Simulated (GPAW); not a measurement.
# How the form of the self-energy moves the gap of GeSe (Pnma)

Aim: compare treatments of exchange, screening and correlation for the gap of GeSe (Pnma).

Method: PBE and many-body steps on it, plane waves, in GPAW 26.7.0.

The database entry behind the starting cell differs from later determinations by our own check (about 0.3 % short), so it need not match the best structure at ambient conditions.

## 1. Set-up

It takes space group Pnma (No. 62, orthorhombic). Conventional cell: a = 10.790 Å, b = 3.820 Å, c = 4.380 Å, α = 90.00°, β = 90.00°, γ = 90.00°. Nearest to Ge lie 3 Se at 2.54 to 2.58 Å. Nearest to Se lie 3 Ge at 2.54 to 2.58 Å. Farther neighbours and most contacts between anions are not listed.

Coordinates:

```xyz
8
Lattice="10.7900 0.0000 0.0000 0.0000 3.8200 0.0000 0.0000 0.0000 4.3800" Properties=species:S:1:pos:R:3 pbc="T T T"
Ge    1.3056    2.8650    3.9157
Ge    6.7006    2.8650    2.6543
Ge    4.0894    0.9550    1.7257
Ge    9.4844    0.9550    0.4643
Se    9.1931    2.8650    2.1769
Se    3.7981    2.8650    0.0131
Se    6.9919    0.9550    4.3669
Se    1.5969    0.9550    2.2031
```

The cell and positions come from the Crystallography Open Database and are kept as given unless a step says otherwise.

## 2. Empty states on the mesh, 2×4×4 mesh, 154 bands

This step: GPAW 26.7.0; DFT, PBE, plane waves, PAW.

The sums over transitions need many empty states on a uniform mesh; this step solves for them.

Input file run.py:

```python
import json
import numpy as np
from gpaw.mpi import world
from gpaw import GPAW

calc = GPAW('gs.gpw').fixed_density(kpts={'size': (2, 4, 4), 'gamma': True},
    nbands=179,
    convergence={'bands': 154},
    txt='nscf.txt')
calc.write('full.gpw', mode='all')
res = {}
kpts = calc.get_ibz_k_points()
res['kpts'] = kpts
res['eigenvalues'] = [calc.get_eigenvalues(kpt=k) for k in range(len(kpts))]
res['n_electrons'] = calc.get_number_of_electrons()

if world.rank == 0:
    with open('result.json', 'w') as f:
        json.dump(res, f, default=lambda x: x.tolist())
```

Command:

```
$ mpirun -n 4 gpaw python run.py
```

Numbers of over 12 decimals in the logs are rounded to 6 here.

The log of the run:

```text
Diagonalizing LCAO Hamiltonian
Converting LCAO to pw mode
convergence criteria:
- Maximum integral of absolute [eigenst]ate change: 4e-08 eV^2 / valence electron
maximum number of iterations: 100

SCF iterations
|iter     |     time |      energy | eigst |  dens |
|iter:   1|  |             | +3.92 |       |
|iter:   2|  |             | +2.71 |       |
|iter:   3|  |             | +1.59 |       |
[...]
|iter:  13|  |             | -6.89 |       |
|iter:  14|  |             | -7.36 |       |
|iter:  15|  |             | -7.74c|       |
SCF steps: 15
  __  _  _
 | _ |_)|_||  |
 |__||  | ||/\| - 26.7.0

Input parameters:
  mode=PW(ecut=450.000000),
  convergence={'bands': 154},
  gpts=array([54, 20, 24]),
  kpts=MonkhorstPack(size=(2, 4, 4), gamma=True),
  maxiter=100,
  nbands=179,
  occupations=Occupations(name='fermi-dirac', width=0.001, fixmagmom=False),
  parallel={},
  xc=XC(name='PBE')
# Writing to full.gpw (mode='all')
  [... matrices ...]

timing:  # [seconds]
  Total: 0.192  # ━━━━━━━━━━━━━━━━━━━━━━━━━━━━━━━━━━━━━━━━━━━━━━━━━━━━━━━━━━━
```

Run time: 1.7 min. Hardware: 4 MPI ranks of Intel Xeon 6975P-C (Granite Rapids), shared host; peak memory 1.2 GiB.

This step gave:

```
gap                                                           : 0.7203 eV
k of the valence top                                          : 0, 0, 0
k of the conduction bottom                                    : 0, 0, 0
least direct gap                                              : 0.7203 eV
k points computed                                             : 20
lowest point of the top converged band, above the valence top : 38.55 eV
```

On this mesh the gap is 0.720 eV.

## 3. G0W0, Godby-Needs plasmon pole

Now the one-shot GW correction: screening in the RPA, then the self-energy of the levels asked for.

This step: G0W0 with a vertex from the rALDA kernel on PBE, plane waves, PAW.

Input file run.py:

```python
import json
import numpy as np
from gpaw.mpi import world
from gpaw.response.g0w0 import G0W0

gw = G0W0('full.gpw',
    filename='gw',
    kpts=[0],
    bands=(18, 22),
    ecut=50,
    nbands=144,
    integrate_gamma='WS',
    ppa=True,
    xc='rALDA',
    fxc_mode=None,
    fxc_modes=['GWP', 'GWS', 'GWG'],
    do_GW_too=True)
gw.calculate()
res = {mode: {k: v for k, v in r.items() if k != 'sigma_eskwn'}
       for mode, r in gw.all_results.items()}

if world.rank == 0:
    with open('result.json', 'w') as f:
        json.dump(res, f, default=lambda x: x.tolist())
```

Command:

```
$ mpirun -n 4 gpaw python run.py
```

The log of the run:

```text
Using integrator: PointIntegrator
FrequencyGridDescriptor(from 0.000+0.000j to 0.000+27.211j eV, 2 points)
Nonperiodic BCs:  [False False False]
Using integrator: PointIntegrator
FrequencyGridDescriptor(from 0.000+0.000j to 0.000+27.211j eV, 2 points)
Nonperiodic BCs:  [False False False]
  ___  _ _ _
 |   || | | |
 | | || | | |
 |__ ||_____|
 |___|

BZ k-points: Symmetries present (total): 2

  [... matrices ...]
32 k-points: 2 x 4 x 4 Monkhorst-Pack grid + [1/4,1/8,1/8]
20 k-points in the irreducible part of the Brillouin zone
       k-points in crystal coordinates                weights
   0:     0.00000000    0.00000000    0.00000000          1/32
   1:     0.00000000    0.00000000    0.25000000          2/32
   2:     0.00000000    0.00000000    0.50000000          1/32
   3:     0.00000000    0.25000000   -0.25000000          2/32
   4:     0.00000000    0.25000000    0.00000000          2/32
   5:     0.00000000    0.25000000    0.25000000          2/32
   6:     0.00000000    0.25000000    0.50000000          2/32
   7:     0.00000000    0.50000000    0.00000000          1/32
   8:     0.00000000    0.50000000    0.25000000          2/32
   9:     0.00000000    0.50000000    0.50000000          1/32
          ...
  19:     0.50000000    0.50000000    0.50000000          1/32

Distributing spins, k-points and bands (1 x 1 x 4) over 4 processes
Number of blocks: 1

Quasi particle states:
k-points (IBZ indices): [0]
Band range: (18, 22)
  [... matrices ...]
Computational parameters:
Plane wave cut-off: 50 eV
Number of bands: 144
Coulomb cutoff: None
Broadening: 0.1 eV

fxc modes: GW, GWG, GWP, GWS
Kernel: rALDA
Using Godby-Needs plasmon-pole approximation:
  Fitting energy: i*E0, E0 = 1.000 Hartree
Summing all q:

Calculating screened Coulomb potential
No Coulomb truncation
FrequencyGridDescriptor(from 0.000+0.000j to 0.000+27.211j eV, 2 points)
Removing empty qpoint cache files...

Calculating chi0 body with:
    Ground state adapter containing:
    Number of spins: 1
    Number of kpoints: 32
    Number of irreducible kpoints: 20
    Number of completely occupied states: 20
    Number of partially occupied states: 20
    Occupied states memory: 7.91015625 M / cpu

    Linear response parametrization:
    q_c: [0.0, 0.0, 0.0]
    Number of frequency points: 2
    Planewave cutoff: 50.0
    Number of bands: 144
    Number of planewaves: 141
    Broadening (eta): 1e-06
    comm.size: 4
    kncomm.size: 4
    blockcomm.size: 1

    Memory estimate of potentially large arrays:
        chi0_wGG: 0.606720 M / cpu
Integrating chi0 body.

Symmetries of q_c:
    Direct symmetries (Uq -> q): 2
    Indirect symmetries (TUq -> q): 0
In total 2 allowed symmetries.

  [... matrices ...]
20 groups of equivalent kpoints. 37.5% reduction.

Integral kind: response function
Integrating chi0 head and wings.

Symmetries of q_c:
    Direct symmetries (Uq -> q): 2
    Indirect symmetries (TUq -> q): 0
In total 2 allowed symmetries.

  [... matrices ...]
20 groups of equivalent kpoints. 37.5% reduction.

Integral kind: response function wings
Calculating rALDA kernel at 50.0 eV cutoff
q point 0 complete
q point 1 complete
q point 2 complete
q point 3 complete
q point 4 complete
q point 5 complete
[...]
q point 13 complete
q point 14 complete
q point 15 complete
[... the further q-points ...]

Results:
f:      Occupation numbers
eps:     KS-eigenvalues [eV]
vxc:     KS vxc [eV]
exx:     Exact exchange [eV]
sigma:   Self-energies [eV]
dsigma:  Self-energy derivatives
Z:       Renormalization factors
qp:      QP-energies [eV]

k-point 0 (0): (0.000, 0.000, 0.000)                GWP
band       f     eps     vxc     exx   sigma  dsigma       Z      qp
                                                                  GWP
  18   1.000   5.306 -14.302 -16.187   1.921  -0.300   0.770   5.334
  19   1.000   6.042 -15.063 -16.396   1.536  -0.291   0.774   6.199
  20   0.000   6.763 -12.058  -8.660  -3.006  -0.274   0.785   7.071
  21   0.000   8.770 -11.814  -7.857  -3.636  -0.276   0.784   9.021
                                                                  GWS
  18   1.000   5.306 -14.302 -16.187   2.074  -0.262   0.793   5.456
  19   1.000   6.042 -15.063 -16.396   1.706  -0.256   0.796   6.338
[...]
GWG
[...]
GW
[...]
19   1.000   6.042 -15.063 -16.396   1.564  -0.276   0.784   6.223
  20   0.000   6.763 -12.058  -8.660  -2.911  -0.259   0.794   7.149
  21   0.000   8.770 -11.814  -7.857  -3.515  -0.262   0.792   9.120
```

The job ended after 18 min (4 MPI ranks; peak memory 6.3 GiB; 71 min of CPU time).

This step gave:

| Quantity | Value |
| --- | --- |
| gap with the vertex in the polarisability | 0.8719 eV |
| gap with the vertex in the self-energy | 1.037 eV |
| gap with the vertex in both | 0.9907 eV |
| G0W0 gap on the points computed | 0.9264 eV |
| least direct G0W0 gap on the computed points | 0.9264 eV |
| Z at the valence top | 0.7836 |
| Z at the conduction bottom | 0.7943 |
| starting gap on the mesh | 0.7203 eV |
| k of the valence top | 0, 0, 0 |
| k of the conduction bottom | 0, 0, 0 |

The gap on the mesh goes from 0.72 eV to 0.93 eV, a correction of +0.21 eV.

## 4. G0W0 with rALDA vertex

run.py, as its differences from that of step 3:

```diff
@@ -9,4 +9,4 @@
     bands=(18, 22),
-    ecut=50,
-    nbands=144,
+    ecut=30,
+    nbands=67,
     integrate_gamma='WS',
@@ -14,5 +14,3 @@
     xc='rALDA',
-    fxc_mode=None,
-    fxc_modes=['GWP', 'GWS', 'GWG'],
-    do_GW_too=True)
+    fxc_mode='GWG')
 gw.calculate()
```

Command:

```
$ mpirun -n 4 gpaw python run.py
```

The log of the run:

```text
Using integrator: PointIntegrator
FrequencyGridDescriptor(from 0.000+0.000j to 0.000+27.211j eV, 2 points)
Nonperiodic BCs:  [False False False]
Using integrator: PointIntegrator
FrequencyGridDescriptor(from 0.000+0.000j to 0.000+27.211j eV, 2 points)
Nonperiodic BCs:  [False False False]
  ___  _ _ _
 |   || | | |
 | | || | | |
 |__ ||_____|
 |___|

BZ k-points: Symmetries present (total): 2

  [... matrices ...]
32 k-points: 2 x 4 x 4 Monkhorst-Pack grid + [1/4,1/8,1/8]
20 k-points in the irreducible part of the Brillouin zone
       k-points in crystal coordinates                weights
   0:     0.00000000    0.00000000    0.00000000          1/32
   1:     0.00000000    0.00000000    0.25000000          2/32
   2:     0.00000000    0.00000000    0.50000000          1/32
[...]
9:     0.00000000    0.50000000    0.50000000          1/32
          ...
  19:     0.50000000    0.50000000    0.50000000          1/32

Distributing spins, k-points and bands (1 x 1 x 4) over 4 processes
Number of blocks: 1

Quasi particle states:
k-points (IBZ indices): [0]
Band range: (18, 22)
  [... matrices ...]
Computational parameters:
Plane wave cut-off: 30 eV
Number of bands: 67
Coulomb cutoff: None
Broadening: 0.1 eV

fxc modes: GWG
Kernel: rALDA
Using Godby-Needs plasmon-pole approximation:
  Fitting energy: i*E0, E0 = 1.000 Hartree
Summing all q:

Calculating screened Coulomb potential
No Coulomb truncation
FrequencyGridDescriptor(from 0.000+0.000j to 0.000+27.211j eV, 2 points)
Removing empty qpoint cache files...

Calculating chi0 body with:
    Ground state adapter containing:
    Number of spins: 1
    Number of kpoints: 32
    Number of irreducible kpoints: 20
    Number of completely occupied states: 20
    Number of partially occupied states: 20
    Occupied states memory: 7.91015625 M / cpu

    Linear response parametrization:
    q_c: [0.0, 0.0, 0.0]
    Number of frequency points: 2
    Planewave cutoff: 30.0
    Number of bands: 67
    Number of planewaves: 69
    Broadening (eta): 1e-06
    comm.size: 4
    kncomm.size: 4
    blockcomm.size: 1

    Memory estimate of potentially large arrays:
        chi0_wGG: 0.145294 M / cpu
Integrating chi0 body.

Symmetries of q_c:
    Direct symmetries (Uq -> q): 2
    Indirect symmetries (TUq -> q): 0
In total 2 allowed symmetries.

  [... matrices ...]
20 groups of equivalent kpoints. 37.5% reduction.

Integral kind: response function
Integrating chi0 head and wings.

Symmetries of q_c:
    Direct symmetries (Uq -> q): 2
    Indirect symmetries (TUq -> q): 0
In total 2 allowed symmetries.

  [... matrices ...]
20 groups of equivalent kpoints. 37.5% reduction.

Integral kind: response function wings
Calculating rALDA kernel at 30.0 eV cutoff
q point 0 complete
q point 1 complete
q point 2 complete
[...]
q point 14 complete
q point 15 complete
[... the further q-points ...]

Results:
f:      Occupation numbers
eps:     KS-eigenvalues [eV]
vxc:     KS vxc [eV]
exx:     Exact exchange [eV]
sigma:   Self-energies [eV]
dsigma:  Self-energy derivatives
Z:       Renormalization factors
qp:      QP-energies [eV]

k-point 0 (0): (0.000, 0.000, 0.000)                GWG
band       f     eps     vxc     exx   sigma  dsigma       Z      qp
                                                                  GWG
  18   1.000   5.306 -14.302 -16.187   2.418  -0.266   0.790   5.728
  19   1.000   6.042 -15.063 -16.396   2.083  -0.256   0.796   6.638
  20   0.000   6.763 -12.058  -8.660  -2.389  -0.240   0.807   7.577
  21   0.000   8.770 -11.814  -7.857  -2.882  -0.240   0.806   9.637
```

Wall time 4.6 min (4 MPI ranks); peak memory 3.1 GiB; 18 min of CPU time.

Numbers from this step:

```yaml
quasiparticle_gap_on_the_points_computed: 0.9384 eV
least_direct_quasiparticle_gap_on_the_computed_points: 0.9384 eV
z_at_the_valence_top: 0.7959
z_at_the_conduction_bottom: 0.8065
starting_gap_on_the_mesh: 0.7203 eV
k_of_the_valence_top: 0, 0, 0
k_of_the_conduction_bottom: 0, 0, 0
```

Against G0W0 in GPAW (2×4×4 mesh, 144 bands, screening to 50 eV, Godby-Needs plasmon pole), the gap moves by +0.012 eV.

## 5. The runs together

Times are wall times on 4 MPI ranks of Intel Xeon 6975P-C (Granite Rapids), shared host, good to a factor of about two.

```csv
run,mesh,bands,screening cutoff (eV),DFT gap (eV),gap on the mesh (eV),direct (eV),time
"G0W0, Godby-Needs plasmon pole",2×4×4,144,50,0.720,0.926,0.926,18 min
G0W0 with rALDA vertex,2×4×4,67,30,0.720,0.938,0.938,4.6 min
```

## 6. Results

```
G0W0, Godby-Needs plasmon pole : 0.926 eV
G0W0 with rALDA vertex         : 0.938 eV
known limits                   : not at the basis limit; no spin-orbit coupling; coarse k mesh
```

**Reading.** G0W0 with rALDA vertex: +0.012 eV against G0W0, Godby-Needs plasmon pole, at other bands or cutoff, so not like for like. With the rALDA kernel as a vertex the gap is 0.87 eV (in the polarisability), 1.04 eV (in the self-energy) and 0.99 eV (in both), against 0.93 eV without. Bands and cutoff are finite, so the gap is not at the basis limit. The miss can reach some tenths of an eV and take either sign; the mesh is an error of its own. These stock PAW sets were not made for GW; the filled d or f shell of Ge and Se lies in the frozen core, which bears on start and correction. In the G0W0 runs levels were corrected at 1 k point alone, so a gap called «on the mesh» is the least over those, and an edge elsewhere would be missed. The 2×4×4 mesh is coarse for this cell, which bears on the long-range parts of exchange and screening. Mesh or cutoff lie under what a gap needs, so these runs test behaviour and cost; their gaps are not to be quoted. The many-body steps are scalar-relativistic: spin-orbit coupling is not in them.

[Paths, hosts, dates, memory and timing lines, banners, echoed tables and standing remarks are left out of the program output.]

[Logs are printed without paths, hosts, clocks, repeated set-up lines and the standing remarks that a program may print on its own settings, such as how far it seeks lower states.]

[Runs of the session that timed out or met a known fault of the program may be left out.]

[Hosts, paths, dates, database ids (printed as entryN), source tags and the programs' standing remarks are cut or masked in the printed files.]
